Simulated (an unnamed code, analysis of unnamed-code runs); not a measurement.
# Does Cl_Te go to the (111) surface of K2Te?

How does the energy of Cl_Te change with depth under the (111) face of K2Te? Model: a cell of 36 host atoms with 1 Te taken out and 1 Cl put in, a symmetric slab with vacuum.

Program: the unnamed code. Level of theory: plane-wave PAW DFT, PBE and LDA; a slab with vacuum, neutral defects. Results are calculated unless marked as measured.

**1. Set-up**

The cell holds 36 atoms: 24 K, 11 Te and 1 Cl. Its edges and angles: a = 11.572 Å, b = 11.572 Å, c = 25.000 Å, α = 90.0°, β = 90.0°, γ = 60.0°. It derives from K2Te (space group Fm-3m), repeated 2×2×1. Vacuum lies along c. Nearest the centre at fractional (0.499, 0.501, 0.692): Cl34 at 0.00 Å, K3 at 3.51 Å, K12 at 3.52 Å, K21 at 3.52 Å, K32 at 3.56 Å, K23 at 3.56 Å, K14 at 3.57 Å, K29 at 3.59 Å.

As a file:

```xyz
36
Lattice="11.5716 0.0000 0.0000 5.7858 10.0213 0.0000 0.0000 0.0000 25.0000" Properties=species:S:1:pos:R:3
K     2.8936    1.6844    8.9403
K     0.0016    0.0088   13.7120
K     5.7917    3.3497   18.4059
K     5.7849    3.3489   11.2876
K     2.8968    1.6813   16.0628
K     0.0026    0.0083    6.6042
Te   -0.0003    0.0124   17.3016
Te    5.7874    3.3503    7.6943
Te    2.8930    1.6818   12.5012
K     5.7844    6.6868    8.9432
K     2.8910    5.0221   13.7148
K     8.6769    8.3648   18.3967
K     8.6772    8.3610   11.2906
K     5.7826    6.6896   16.0628
K     2.8923    5.0193    6.5947
Te    2.8960    5.0205   17.3099
Te    8.6790    8.3612    7.7017
Te    5.7843    6.6890   12.5029
K     8.6814    1.6794    8.9397
K     5.7849    0.0101   13.7136
K    11.5740    3.3526   18.4010
K    11.5698    3.3514   11.2910
K     8.6796    1.6832   16.0585
K     5.7879    0.0067    6.6071
Te    5.7884    0.0095   17.3048
Te   11.5716    3.3505    7.6950
Te    8.6780    1.6814   12.4999
K    11.5719    6.6876    8.9416
K     8.6758    5.0220   13.7142
K    14.4663    8.3657   18.4048
K    14.4647    8.3624   11.2904
K    11.5741    6.6882   16.0640
K     8.6780    5.0239    6.5978
Cl    8.6784    5.0222   17.3059
Te   14.4658    8.3579    7.7003
Te   11.5699    6.6915   12.5035
```

The cell's shortest repeat is 11.6 Å.

**2. The clean slab**

The slab is cut stoichiometric, symmetric and without a dipole, at the in-plane lattice of the database's bulk structure, and all its atoms relax. Miller indices refer to pymatgen's conventional standard cell, whose axes can be ordered otherwise than in the space-group symbol.

Input file slab/input.yaml:

```yaml
crystal:
  lattice:
    - [5.785814, 0.0, 0.0]
    - [2.892907, 5.010662, 0.0]
    - [0.0, 0.0, 25.0]
  atoms:
    - { symbol: K, position: [0.3333333, 0.3333333, 0.3582771] }
    - { symbol: K, position: [0.0, 0.0, 0.547241] }
    - { symbol: K, position: [0.6666667, 0.6666667, 0.7362048] }
    - { symbol: K, position: [0.6666667, 0.6666667, 0.452759] }
    - { symbol: K, position: [0.3333333, 0.3333333, 0.6417229] }
    - { symbol: K, position: [0.0, 0.0, 0.2637952] }
    - { symbol: Te, position: [0.0, 0.0, 0.6889639] }
    - { symbol: Te, position: [0.6666667, 0.6666667, 0.3110361] }
    - { symbol: Te, position: [0.3333333, 0.3333333, 0.5] }
basis:
  ecutwfc: 420
  xc_grid: 2
hamiltonian:
  xc: pbe
kpoints:
  mp_grid: { grid: [4, 4, 1] }
scf:
  occupations: { method: fermi_dirac, width: 0.01 }
  max_iter: 80
relax:
  f_tol: 0.01
  max_steps: 100
  random_displacement: { amplitude: 0.03, seed: 4524 }
output:
  forces: true
  eigenvalues: true
```

Command:

```sh
> dft run input.yaml --threads 4 --pin off --max-ram 18841MiB --backend cpu --events-out ev --progress --plain --runs-dir out
```

Numbers of over 12 decimals in the logs are rounded to 6 here.

The program printed:

```text
[... repeated set-up lines and file paths are left out, and long positions are rounded to six places ...]
The last accepted step is kept in <dir> (removed where the run ends without a failure and the disk answers)
Engine: dft, aarch64-unknown-linux-gnu
Pseudopotentials: kind: paw
Pseudopotential: K, paw, valence charge 9, recommended cutoff 420 eV (normal), K.paw
Pseudopotential: Te, paw, valence charge 16, recommended cutoff 420 eV (normal), Te.paw
Functional definition: PBE
  parameter kappa = 0.804
  parameter beta = 0.066725
  exchange = pbe_x(kappa = kappa, mu = beta*pi^2/3)
  correlation = pbe_c(beta = beta)
Crystal: 9 atoms, lattice volume = 724.769 Å³
Basis set: ecut = 420 eV, 14195 PW (Γ), exchange–correlation on 80×80×360 points (8 copies of the dense FFT grid, shifted against one another)
Bands: 62, of which v1, the nominal top of the filled ones, is band 51 counted from 1 (50 counted from 0)
Symmetry: 1 space group operations
k-points: 10 of 16 (time reversal used)
Non-local potential: K, projectors of the file, l = 0: 3, l = 1: 2, l = 2: 2
Non-local potential: Te, projectors of the file, l = 0: 2, l = 1: 2, l = 2: 2, l = 3: 2
PAW form: soft (Blöchl's): semilocal exchange-correlation on the pseudo side does not see the compensation charge
PAW one-centre angular grid: K, 110 points (default); XC on 64 Gauss nodes
PAW one-centre angular grid: Te, 590 points (default); XC on 64 Gauss nodes
Initial density: superposition of atomic densities (neutral atoms: chi_scale 0, normalization atom), corrected by the library's trained network
Initial wavefunctions: pseudopotential atomic-orbital guess
Functional: x = pbe(κ = 0.804, μ = 0.219515), c = pbe(β = 0.066725)
SCF iter   1: F=—  HF=-30175.372394 eV  |F-HF|=—  |Δ(HF+E_count)|=         —  Δρ=5.78e-4  dr2=2.32e-2  ethr=1.77e-3  ⟨swp⟩=12.4  Hψ=3352  notcnv=0  defer=3
preconditioner: auto → Resta (q_TF=auto, 1.968 Å⁻¹)  ε∞=1.7  [insulator: Δε(μ)=2.042 eV  Ē_g=12.996 eV  σ=0.010 eV  W_gap=1.00  n_scr=92 (ndim 8)  ℏωp=10.7 eV  f_vac=0.485  D(μ)=0.00/eV (n_scr^D=0)  ε∞_Penn≈1.7  vacuum switching on, ρ_ref=1.2e-2 e/Å³]
SCF iter   2: F=—  HF=-30175.371930 eV  |F-HF|=—  |Δ(HF+E_count)|=   4.64e-4  Δρ=3.55e-4  dr2=4.07e-3  ethr=2.27e-5  ⟨swp⟩=4.0  Hψ=1346  notcnv=0  defer=63
SCF iter   3: F=—  HF=-30175.372819 eV  |F-HF|=—  |Δ(HF+E_count)|=   8.90e-4  Δρ=1.39e-4  dr2=4.80e-4  ethr=3.99e-6  ⟨swp⟩=3.8  Hψ=1101  notcnv=0  defer=63
SCF iter   4: F=—  HF=-30175.374136 eV  |F-HF|=—  |Δ(HF+E_count)|=   1.32e-3  Δρ=4.97e-5  dr2=3.93e-5  ethr=4.71e-7  ⟨swp⟩=3.8  Hψ=833  notcnv=0  defer=63
SCF iter   5: F=—  HF=-30175.374161 eV  |F-HF|=—  |Δ(HF+E_count)|=   2.44e-5  Δρ=1.57e-5  dr2=3.45e-6  ethr=3.86e-8  ⟨swp⟩=2.4  Hψ=1114  notcnv=0  defer=63
SCF iter   6: F=-30175.374164 eV  HF=-30175.374164 eV  |F-HF|=1.22e-7  |Δ(HF+E_count)|=   2.96e-6  Δρ=4.82e-6  dr2=4.23e-7  ethr=2.45e-9  ⟨swp⟩=15.2  Hψ=3395  notcnv=0
SCF 1 converged in 6 iterations: F = -30175.374164 eV  dr2 = 4.23e-7
[...]
relax step   1: F+E_penalty+E_count = -30175.37416376 eV  Δ(F+E_penalty+E_count) = +0.000e0 eV  max|allowed force component| = 2.289e-1 eV/Å  Δτ_max = 0.0000 Å  (6 SCF iters, dr2 threshold 2.50e-6 eV, accepted)
[...]
relax step   2: F+E_penalty+E_count = -30175.39946753 eV  Δ(F+E_penalty+E_count) = -2.530e-2 eV  max|allowed force component| = 4.192e-2 eV/Å  Δτ_max = 0.0833 Å  (7 SCF iters, dr2 threshold 3.28e-6 eV, accepted)
[...]
relax step   4: F+E_penalty+E_count = -30175.40240972 eV  Δ(F+E_penalty+E_count) = -1.223e-4 eV  max|allowed force component| = 7.660e-4 eV/Å  Δτ_max = 0.0068 Å  (5 SCF iters, accepted)
SCF converged after 5 iterations
Free energy (F): -30175.402410 eV
Harris-Foulkes:  -30175.402410 eV  (|F-HF|=1.30e-8)
Internal energy: -30175.402410 eV  (E = F + TS)
E sigma→0 (E₀):  -30175.402410 eV
Fermi energy:    0.995729 eV
--- Per-component energies (eV) ---
  E_band       = -1923.369358
  E_kinetic    = 2064.920923
  E_local      = -36114.158848  (includes V_loc(G=0)·N_el)
  E_nonlocal   = -853.113464
  E_hartree    = 17799.010511
  E_xc         = -1183.992558
  E_vxc        = -1301.918296  (∫ρ·V_xc dr)
  E_paw        = -18680.248685  (= ΣΔE_a)
  E_vpaw       = -1317.119702  (= ΣTr[D̂ρ^β])
  E_aug_tail   = -0.000556  (compensation charges beyond the density's cutoff)
  E_ewald      = 6792.180269
  E_smearing   = -0.000000  (= −TS)
  E_closure    = 0.000000  (closes the sum)
  Σ components = -30175.402410   (vs F -30175.402410, Δ=0.00e0)
--- Forces (eV/Å), atoms counted from 1 ---
  atom   1  K      0.00008612     0.00005361    -0.00008483
  atom   2  K      0.00011374    -0.00020003    -0.00007502
  atom   3  K     -0.00029789    -0.00038248     0.00044880
  atom   4  K      0.00028994     0.00015938     0.00065245
  atom   5  K     -0.00016924    -0.00020942    -0.00022525
  atom   6  K     -0.00001228     0.00051180    -0.00057371
  atom   7  Te     0.00011976    -0.00002991     0.00076763
  atom   8  Te     0.00017589     0.00009818    -0.00065037
  atom   9  Te    -0.00030794     0.00000038    -0.00024536
  max |Σ_I F_I| component: 1.43e-5 eV/Å
--- Band table (eV; the first three rows and the last of 10) ---
  k-point 0: bands = ["-34.3065", "-34.3053", "-34.3053", "-34.3015", [... 54 left out ...] "4.8622", "4.8628", "4.8790", "4.8794"]
  k-point 1: bands = ["-34.3065", "-34.3054", "-34.3053", "-34.3015", [... 54 left out ...] "4.6032", "4.6531", "4.9104", "5.1264"]
  [... further k-points left out ...]
--- Relaxed structure (4 steps of the walk, 4 accepted, 0 SCFs on fresh bases) ---
  F+E_penalty+E_count = -30175.40240972 eV   max|allowed force component| = 7.660e-4 eV/Å
  atoms:
    - { symbol: K, position: [0.332425, 0.334943, 0.357703] }
    - { symbol: K, position: [-0.000995, 0.002149, 0.548506] }
    - { symbol: K, position: [0.665681, 0.669226, 0.736007] }
    - { symbol: K, position: [0.665691, 0.668608, 0.451612] }
    - { symbol: K, position: [0.332348, 0.335799, 0.642441] }
    - { symbol: K, position: [-0.000850, 0.001468, 0.264133] }
    - { symbol: Te, position: [-0.000999, 0.002502, 0.692134] }
    - { symbol: Te, position: [0.665774, 0.668209, 0.307998] }
    - { symbol: Te, position: [0.332381, 0.335378, 0.500069] }
```

Wall time 37 s (4 threads of Arm Neoverse V2, shared host); peak memory 1.4 GiB.

Relaxation path:

```csv
step,energy less that of the first step (eV),largest force component (eV/Å)
1,0.0000,0.2289
2,-0.0253,0.0419
3,-0.0281,0.0120
4,-0.0282,0.0008
```

The atoms that moved most (Å, from the sites as typed, ahead of the random displacement, the mean shift of all atoms taken out):

```csv
atom,dx,dy,dz,length
Te8,-0.001,-0.002,-0.078,0.078
Te7,0.001,0.002,0.078,0.078
K4,0.000,0.000,-0.030,0.030
K2,0.000,0.001,0.030,0.030
K5,0.001,0.002,0.016,0.016
K1,-0.001,-0.002,-0.016,0.016
K6,-0.001,-0.003,0.007,0.007
K3,0.001,0.003,-0.007,0.007
```

With the common shift taken out, atoms move by up to 0.08 Å from the bulk-cut sites, and by up to 0.08 Å along the normal.

On a dense mesh the slab's energy differs by under 1 meV an atom, so the sampling is kept; the layers are compared at one sampling, where most of this error should cancel, which was not tested.

**3. Does the supercell reconstruct?**

The clean supercell is relaxed from displaced atoms, since a reconstruction that only the larger cell allows would otherwise be counted to the defect.

Input file pristine.relax/input.yaml:

```yaml
crystal:
  lattice:
    - [11.571628, 0.0, 0.0]
    - [5.785814, 10.021324, 0.0]
    - [0.0, 0.0, 25.0]
  atoms:
    - { symbol: K, position: [0.16621248, 0.16747151, 0.35770282] }
    - { symbol: K, position: [-0.0004976, 0.00107466, 0.54850602] }
    - { symbol: K, position: [0.33284073, 0.33461319, 0.7360069] }
    - { symbol: K, position: [0.33284541, 0.33430397, 0.45161232] }
[... 26 atom lines left out ...]
    - { symbol: K, position: [0.83284541, 0.83430397, 0.45161232] }
    - { symbol: K, position: [0.66617384, 0.66789956, 0.64244069] }
    - { symbol: K, position: [0.49957477, 0.50073399, 0.26413344] }
    - { symbol: Te, position: [0.49950052, 0.50125092, 0.69213435] }
    - { symbol: Te, position: [0.83288699, 0.83410432, 0.30799787] }
    - { symbol: Te, position: [0.66619042, 0.66768904, 0.50006853] }
basis:
  ecutwfc: 420
  xc_grid: 2
hamiltonian:
  xc: pbe
kpoints:
  mp_grid: { grid: [2, 2, 1] }
scf:
  occupations: { method: fermi_dirac, width: 0.01 }
  max_iter: 100
output:
  forces: true
relax:
  f_tol: 0.015
  max_steps: 80
  random_displacement: { amplitude: 0.05, seed: 4533 }
```

The program printed:

```text
[...]
Crystal: 36 atoms, lattice volume = 2899.076 Å³
Basis set: ecut = 420 eV, 56585 PW (Γ), exchange–correlation on 160×160×360 points (8 copies of the dense FFT grid, shifted against one another)
Bands: 245, of which v1, the nominal top of the filled ones, is band 204 counted from 1 (203 counted from 0)
Symmetry: 1 space group operations
k-points: 4
[...]
SCF iter   1: F=—  HF=-120701.544272 eV  |F-HF|=—  |Δ(HF+E_count)|=         —  Δρ=5.96e-4  dr2=8.17e-2  ethr=1.77e-3  ⟨swp⟩=7.8  Hψ=4452  notcnv=0  defer=59
[...]
SCF iter   6: F=-120701.552535 eV  HF=-120701.552534 eV  |F-HF|=1.30e-6  |Δ(HF+E_count)|=   1.14e-5  Δρ=3.60e-6  dr2=6.98e-7  ethr=1.38e-9  ⟨swp⟩=5.0  Hψ=2847  notcnv=0
SCF 1 converged in 6 iterations: F = -120701.552535 eV  dr2 = 6.98e-7
[...]
- { symbol: Te, position: [-0.001082, 0.001337, 0.692352] }
    - { symbol: Te, position: [0.332545, 0.334417, 0.308060] }
    - { symbol: Te, position: [0.165659, 0.167923, 0.500335] }
    - { symbol: K, position: [0.165809, 0.667361, 0.358014] }
    - { symbol: K, position: [-0.001174, 0.501242, 0.548880] }
[...]
- { symbol: Te, position: [-0.000663, 0.501079, 0.692685] }
    - { symbol: Te, position: [0.332414, 0.834441, 0.308354] }
    - { symbol: Te, position: [0.165696, 0.667582, 0.500405] }
[...]
- { symbol: Te, position: [0.499307, 0.001052, 0.692479] }
    - { symbol: Te, position: [0.832389, 0.334440, 0.308088] }
    - { symbol: Te, position: [0.665610, 0.167883, 0.500284] }
[...]
- { symbol: K, position: [0.832321, 0.834893, 0.736480] }
    - { symbol: K, position: [0.832347, 0.834561, 0.451902] }
    - { symbol: K, position: [0.666076, 0.667498, 0.642848] }
    - { symbol: K, position: [0.498843, 0.501420, 0.264201] }
    - { symbol: Te, position: [0.498957, 0.501253, 0.692522] }
    - { symbol: Te, position: [0.832670, 0.834108, 0.308301] }
    - { symbol: Te, position: [0.665548, 0.667827, 0.500429] }
[key lines of the parts left out:]
SCF converged after 7 iterations
Free energy (F): -120701.609499 eV
Fermi energy:    0.995451 eV
```

The job ended after 2 min (4 threads; peak memory 11 GiB).

Atoms end at most 0.01 Å from the small cell's positions, so the small cell's structure is at least a local minimum.

[end of part 1 of 3]

[Logs are printed without paths, hosts, clocks, repeated set-up lines and the standing remarks that a program may print on its own settings, such as how far it seeks lower states.]

[Hosts, paths, dates, database ids (printed as entryN), source tags and the programs' standing remarks are cut or masked in the printed files.]

[Maps of the electrostatic potential energy from the unnamed code leave out the sawtooth potential of an applied field or a dipole correction, so their vacuum need not be flat.]
